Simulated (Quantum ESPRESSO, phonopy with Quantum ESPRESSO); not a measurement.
# PmS (Fm-3m): two roads to the force constants, part 3 of 4

Aim: phonons of PmS (Fm-3m) by perturbation theory and by displaced supercells.

Quantum ESPRESSO 7.5; DFT PBE, scalar-relativistic, plane waves, PseudoDojo norm-conserving, 4f in core pseudopotentials.

So far, highest frequency (cm⁻¹): step 7 (interpolated phonon bands) 271. The relaxed cell has a = 5.696 Å (conventional setting).

### 8. Sums over the zone

Sums over the zone need many more wavevectors than were solved, so the interpolation is sampled on a dense mesh.

File matdyn.in:

```
&INPUT
  asr    = 'simple'
  flfrc  = 'x.fc'
  dos    = .true.
  fldos  = 'x.dos'
  nk1    = 14
  nk2    = 14
  nk3    = 14
  deltaE = 1.0
/
```

Launch:

```console
> matdyn.x -in matdyn.in > matdyn.out
```

The log of the run:

```text
[banner, memory and clock lines left out]
Program MATDYN v.7.5

 mass for atomic type   1 not given; uses mass from file x.fc
 mass for atomic type   2 not given; uses mass from file x.fc
     Message from routine matdyn:
     Z* not found in file x.fc, TO-LO splitting at q=0 will be absent!

Note: The following floating-point exceptions are signalling: IEEE_UNDERFLOW_FLAG
```

The job ended after 2.5 s (1 thread of Intel Xeon Platinum 8488C (Sapphire Rapids), shared host).

This step gave:

| Property | Result |
| --- | --- |
| share of modes beyond 3i cm⁻¹ on the dense interpolated mesh | 0 |
| zero-point energy per atom | 31.8 meV |
| heat capacity at 300 K | 23.27 J/(mol atoms K) |
| vibrational entropy at 300 K | 35.28 J/(mol atoms K) |

The phonon density of states has structure finer than the step of the table below, so its rows give means over 10 cm⁻¹, whole bins alone (the curve runs from 0 to 271 cm⁻¹). Peaks (cm⁻¹: height): total 102.0: 0.108, 252.0: 0.204, 260.0: 0.667; Pm 72.0: 0.0572, 87.0: 0.0682, 102.0: 0.106, 260.0: 0.0330; S 252.0: 0.200, 260.0: 0.634.

Tetrahedra. The phonon density of states by wavenumber; means over each step; values in 1/cm⁻¹/cell:

```
wavenumber (cm⁻¹)    total       Pm        S
               10   1.3e-4   1.0e-4   2.2e-5
               20  0.00166  0.00139   2.8e-4
               30  0.00391  0.00332   5.9e-4
               40  0.00854  0.00741  0.00113
               50   0.0169   0.0151  0.00186
               60   0.0366   0.0337  0.00281
               70   0.0558   0.0513  0.00451
               80   0.0497   0.0460  0.00365
               90   0.0474   0.0453  0.00204
              100   0.0665   0.0650  0.00143
              110   0.0143   0.0141   1.4e-4
              120        0        0        0
              130        0        0        0
              140        0        0        0
              150        0        0        0
              160        0        0        0
              170        0        0        0
              180        0        0        0
              190        0        0        0
              200        0        0        0
              210        0        0        0
              220        0        0        0
              230        0        0        0
              240        0        0        0
              250   0.0789  0.00250   0.0764
              260    0.185   0.0130    0.172
```

Harmonic thermodynamic functions per atom, summed over the density of states scaled to three modes an atom; melting is ignored. Thermodynamic functions:

```
T (K)  F_vib (meV/atom)  S (J/mol-atom/K)  C_V (J/mol-atom/K)
    0              31.8                 0                   0
   50             30.96             5.038               8.444
  100             26.21             13.18               15.39
  200               5.4             26.17               21.48
  300            -26.69             35.28               23.27
  400            -66.94             42.09               23.97
  500            -113.4             47.47               24.31
  600              -165             51.93                24.5
  700            -220.8             55.71               24.62
  800            -280.3                59               24.69
  900              -343             61.92               24.75
 1000            -408.6             64.53               24.78
```

At 300 K the heat capacity has reached 93 % of the Dulong-Petit value.

### 9. Modes with the sum rule

A rigid shift of the crystal must cost nothing, but grids and finite bases break this; the acoustic sum rule is imposed before the matrix is diagonalised again.

File dynmat.in:

```
&INPUT
  fildyn = 'x.dyn1'
  asr    = 'simple'
  fileig = 'dynmat.eig'
/
```

Launch:

```console
> dynmat.x -in dynmat.in > dynmat.out
```

The log of the run:

```text
[banner, memory and clock lines left out]
Program DYNMAT v.7.5

     Reading Dynamical Matrix from file x.dyn1
     ...Force constants read
     ...epsilon and Z* not read (not found on file)
     A direction for q was not specified:TO-LO splitting will be absent

     Polarizability (A^3 units)
     multiply by 1.000000 for Clausius-Mossotti correction
         0.000000    0.000000    0.000000
         0.000000    0.000000    0.000000
         0.000000    0.000000    0.000000

     IR activities are in (D/A)^2/amu units

# mode   [cm-1]    [THz]      IR
    1      0.00    0.0000    0.0000
    2      0.00    0.0000    0.0000
    3      0.00    0.0000    0.0000
    4    258.73    7.7566    0.0000
    5    258.73    7.7566    0.0000
    6    258.73    7.7566    0.0000
```

The job ended after 0.6 s (1 thread).

Unit eigenvectors of the mass-weighted matrix after the sum rule; no LO-TO term. Modes at Γ, with each element's share of the kinetic energy:

```
mode  frequency (cm⁻¹)  symmetry  Pm %  S %
   1               0.0  acoustic    82   18
   2               0.0  acoustic    82   18
   3               0.0  acoustic    82   18
   4             258.7       T1u    18   82
   5             258.7       T1u    18   82
   6             258.7       T1u    18   82
```

Displacements in mode 6 (258.7 cm⁻¹), the largest set to 1:
```
Pm1 -0.22  0.00  0.00
S2   1.00  0.00  0.00
```

The rule moves no optical mode by more than 0.1 cm⁻¹.

### 10. Sum rules set otherwise: a sum rule for molecules or wires on a crystal

This rule also removes rotations, which suits wires and not a crystal; it is tried to see the harm.

File dynmat.in:

```
&INPUT
  fildyn = 'x.dyn1'
  asr    = 'one-dim'
  fileig = 'dynmat.eig'
/
```

Launch:

```console
> dynmat.x -in dynmat.in > dynmat.out
```

The log of the run:

```text
[banner, memory and clock lines left out]
Program DYNMAT v.7.5

     Reading Dynamical Matrix from file x.dyn1
     ...Force constants read
     ...epsilon and Z* not read (not found on file)
asr rotation axis in 1D system=    3
     Acoustic Sum Rule: || Z*(ASR) - Z*(orig)|| =    0.000000E+00
     Acoustic Sum Rule: ||dyn(ASR) - dyn(orig)||=    2.660223E-01
     A direction for q was not specified:TO-LO splitting will be absent

     Polarizability (A^3 units)
     multiply by 1.000000 for Clausius-Mossotti correction
         0.000000    0.000000    0.000000
         0.000000    0.000000    0.000000
         0.000000    0.000000    0.000000

     IR activities are in (D/A)^2/amu units

# mode   [cm-1]    [THz]      IR
    1     -0.00   -0.0000    0.0000
    2     -0.00   -0.0000    0.0000
    3      0.00    0.0000    0.0000
    4      0.00    0.0000    0.0000
    5    258.73    7.7566    0.0000
    6    258.73    7.7566    0.0000
```

Wall time 0.6 s (1 thread).

The run ended normally, but on settings that are not sound.

The fault: a sum rule for molecules or wires on a crystal; 1 optical mode is projected out to zero frequency, as if it were a rotation.

For a crystal the rule has to be 'simple' or 'crystal'.

Zone-centre frequencies as printed; negative means imaginary. Modes:

```
mode  frequency (cm⁻¹)
   1                 0
   2                 0
   3                 0
   4                 0
   5             258.7
   6             258.7
```

### 11. The dispersion under another sum rule (asr no)

The sum rule corrects the force constants themselves, so it can shift branches at any wavevector, low ones most.

File matdyn.in:

```
&INPUT
  asr              = 'no'
  flfrc            = 'x.fc'
  flfrq            = 'x.freq'
  flvec            = 'x.modes'
  q_in_band_form   = .true.
  q_in_cryst_coord = .true.
/
8
  0.0000000   0.0000000   0.0000000   8  ! GAMMA
 -0.0000000   0.5000000   0.5000000   8  ! X
 -0.0000000   0.6250000   0.3750000   1  ! U
 -0.3750000   0.3750000   0.0000000   8  ! K
  0.0000000   0.0000000   0.0000000   8  ! GAMMA
  0.0000000   0.5000000   0.0000000   8  ! L
 -0.2500000   0.5000000   0.2500000   8  ! W
 -0.0000000   0.5000000   0.5000000   1  ! X
```

Launch:

```console
> matdyn.x -in matdyn.in > matdyn.out
```

The log of the run:

```text
[banner, memory and clock lines left out]
Program MATDYN v.7.5

 mass for atomic type   1 not given; uses mass from file x.fc
 mass for atomic type   2 not given; uses mass from file x.fc
     Message from routine matdyn:
     Z* not found in file x.fc, TO-LO splitting at q=0 will be absent!
     Message from routine matdyn:
     Z* not found in file x.fc, TO-LO splitting at q=0 will be absent!

Note: The following floating-point exceptions are signalling: IEEE_UNDERFLOW_FLAG
```

Run time: 0.61 s. Hardware: 1 thread.

Numbers from this step:

```yaml
lowest_frequency_on_the_path: -0.3006 cm⁻¹
```

At the labelled points the branches move by no more than 0.4 cm⁻¹.

### 12. Displaced cells

Forces on all atoms of a supercell with one atom moved give a row of the force constants; symmetry keeps the number of cells small.

phonopy's generate_displacements, with the cell and distance of the script printed below, gave the displaced supercells; each was written as a pw.x input.

File disp-001.in:

```
&CONTROL
  calculation = 'scf'
  prefix      = 'x'
  outdir      = './tmp'
  pseudo_dir  = './pseudo'
  tprnfor     = .true.
/
&SYSTEM
  ibrav       = 0
  nat         = 16
  ntyp        = 2
  ecutwfc     = 44.0
  occupations = 'smearing'
  smearing    = 'mv'
  degauss     = 0.02
/
&ELECTRONS
  conv_thr         = 1.0d-10
  mixing_beta      = 0.7
  electron_maxstep = 100
/
ATOMIC_SPECIES
 Pm    144.9128  Pm.upf
 S      32.0600  S.upf
CELL_PARAMETERS angstrom
    -5.696081024    0.000000000    5.696081024
     0.000000000    5.696081024    5.696081024
    -5.696081024    5.696081024    0.000000000
ATOMIC_POSITIONS crystal
 Pm     0.002482783   0.000000000   0.000000000
 Pm     0.500000000   0.000000000   0.000000000
 Pm     0.000000000   0.500000000   0.000000000
 Pm     0.500000000   0.500000000   0.000000000
 Pm     0.000000000   0.000000000   0.500000000
 Pm     0.500000000   0.000000000   0.500000000
 Pm     0.000000000   0.500000000   0.500000000
 Pm     0.500000000   0.500000000   0.500000000
 S      0.250000000   0.250000000   0.250000000
 S      0.750000000   0.250000000   0.250000000
 S      0.250000000   0.750000000   0.250000000
 S      0.750000000   0.750000000   0.250000000
 S      0.250000000   0.250000000   0.750000000
 S      0.750000000   0.250000000   0.750000000
 S      0.250000000   0.750000000   0.750000000
 S      0.750000000   0.750000000   0.750000000
K_POINTS automatic
 5 5 5 0 0 0
```

Launch:

```console
> OMP_NUM_THREADS=1 pw.x -in disp-001.in > disp-001.out
```

The log of the run:

```text
[banners, grids, parts of the stress and lines that vanish by symmetry left out]
[banner, memory and clock lines left out]
Program PWSCF v.7.5

[...]
kinetic-energy cutoff     =      44.0000  Ry
     charge density cutoff     =     176.0000  Ry
     scf convergence threshold =      1.0E-10
[...]
Exchange-correlation= PBE
                           (   1   4   3   4   0   0   0)
[...]
4 Sym. Ops. (no inversion) found
[...]
number of k points=    27  Marzari-Vanderbilt smearing, width (Ry)=  0.0200
[...]
c_bands:  5 eigenvalues not converged
     c_bands:  2 eigenvalues not converged
     c_bands:  3 eigenvalues not converged
     c_bands:  3 eigenvalues not converged
[...]
c_bands:  1 eigenvalues not converged
[...]
c_bands:  4 eigenvalues not converged
[...]
End of self-consistent calculation
[...]
the Fermi energy is    12.2166 ev
!    total energy              =    -803.20963279 Ry
[...]
convergence has been achieved in  15 iterations
[...]
atom    1 type  1   force =     0.00308748    0.00000000   -0.00308748
     atom    2 type  1   force =     0.00029151   -0.00000000   -0.00029151
     atom    3 type  1   force =    -0.00006713   -0.00031477    0.00002300
     atom    4 type  1   force =    -0.00002300    0.00031477    0.00006713
     atom    5 type  1   force =    -0.00002300   -0.00031477    0.00006713
     atom    6 type  1   force =    -0.00006713    0.00031477    0.00002300
     atom    7 type  1   force =    -0.00033763    0.00000000    0.00033763
     atom    8 type  1   force =     0.00069460    0.00000000   -0.00069460
     atom    9 type  2   force =    -0.00008548    0.00000222    0.00008548
     atom   10 type  2   force =    -0.00012922   -0.00001604    0.00012922
     atom   11 type  2   force =    -0.00147943   -0.00000000    0.00012445
     atom   12 type  2   force =    -0.00013352   -0.00000000    0.00138887
     atom   13 type  2   force =    -0.00012445   -0.00000000    0.00147943
     atom   14 type  2   force =    -0.00138887   -0.00000000    0.00013352
     atom   15 type  2   force =    -0.00012922    0.00001604    0.00012922
     atom   16 type  2   force =    -0.00008548   -0.00000222    0.00008548
     Total force =     0.005408     Total SCF correction =     0.000008

     XML data file, charge density, pseudopotentials, collected wavefunctions
```

It took 16 min on 1 thread.

### 13. Forces on displaced supercells

disp-002.in, as its differences from disp-001.in of step 12:

```diff
@@ -29,3 +29,3 @@
 ATOMIC_POSITIONS crystal
- Pm     0.002482783   0.000000000   0.000000000
+ Pm     0.000000000   0.000000000   0.000000000
  Pm     0.500000000   0.000000000   0.000000000
@@ -37,3 +37,3 @@
  Pm     0.500000000   0.500000000   0.500000000
- S      0.250000000   0.250000000   0.250000000
+ S      0.252482783   0.250000000   0.250000000
  S      0.750000000   0.250000000   0.250000000
```

Launch:

```console
> OMP_NUM_THREADS=1 pw.x -in disp-002.in > disp-002.out
```

The log of the run:

```text
[banners, grids, parts of the stress and lines that vanish by symmetry left out]
[banner, memory and clock lines left out]
Program PWSCF v.7.5

[...]
kinetic-energy cutoff     =      44.0000  Ry
     charge density cutoff     =     176.0000  Ry
     scf convergence threshold =      1.0E-10
[...]
Exchange-correlation= PBE
                           (   1   4   3   4   0   0   0)
[...]
4 Sym. Ops. (no inversion) found ( 2 have fractional translation)
[...]
number of k points=    27  Marzari-Vanderbilt smearing, width (Ry)=  0.0200
[...]
c_bands:  3 eigenvalues not converged
     c_bands:  1 eigenvalues not converged
     c_bands:  3 eigenvalues not converged
     c_bands:  1 eigenvalues not converged
[...]
c_bands:  2 eigenvalues not converged
[...]
c_bands:  1 eigenvalues not converged
[...]
atom    3 type  1   force =    -0.00138197   -0.00000000    0.00013810
     atom    4 type  1   force =    -0.00011958    0.00000000    0.00148603
     atom    5 type  1   force =    -0.00013810   -0.00000000    0.00138197
     atom    6 type  1   force =    -0.00148603   -0.00000000    0.00011958
     atom    7 type  1   force =    -0.00012915    0.00000318    0.00012915
     atom    8 type  1   force =    -0.00008547    0.00000213    0.00008547
     atom    9 type  2   force =     0.00411274   -0.00000000   -0.00411274
     atom   10 type  2   force =    -0.00012244    0.00000000    0.00012244
     atom   11 type  2   force =     0.00000372    0.00007188    0.00005050
     atom   12 type  2   force =    -0.00005050   -0.00007188   -0.00000372
     atom   13 type  2   force =    -0.00005050    0.00007188   -0.00000372
     atom   14 type  2   force =     0.00000372   -0.00007188    0.00005050
     atom   15 type  2   force =     0.00002134    0.00000000   -0.00002134
     atom   16 type  2   force =    -0.00036314   -0.00000000    0.00036314
     Total force =     0.006523     Total SCF correction =     0.000004

     XML data file, charge density, pseudopotentials, collected wavefunctions


[key lines of the parts left out:]
!    total energy              =    -803.20960538 Ry
the Fermi energy is    12.2166 ev
convergence has been achieved in  16 iterations
```

The job ended after 17 min (1 thread).

[end of part 3 of 4]

[Host names and launcher messages were left out of these logs when they were recorded.]

[Logs are printed without paths, hosts, clocks, repeated set-up lines and the standing remarks that a program may print on its own settings, such as how far it seeks lower states.]

[Hosts, paths, dates, database ids (printed as entryN), source tags and the programs' standing remarks are cut or masked in the printed files.]
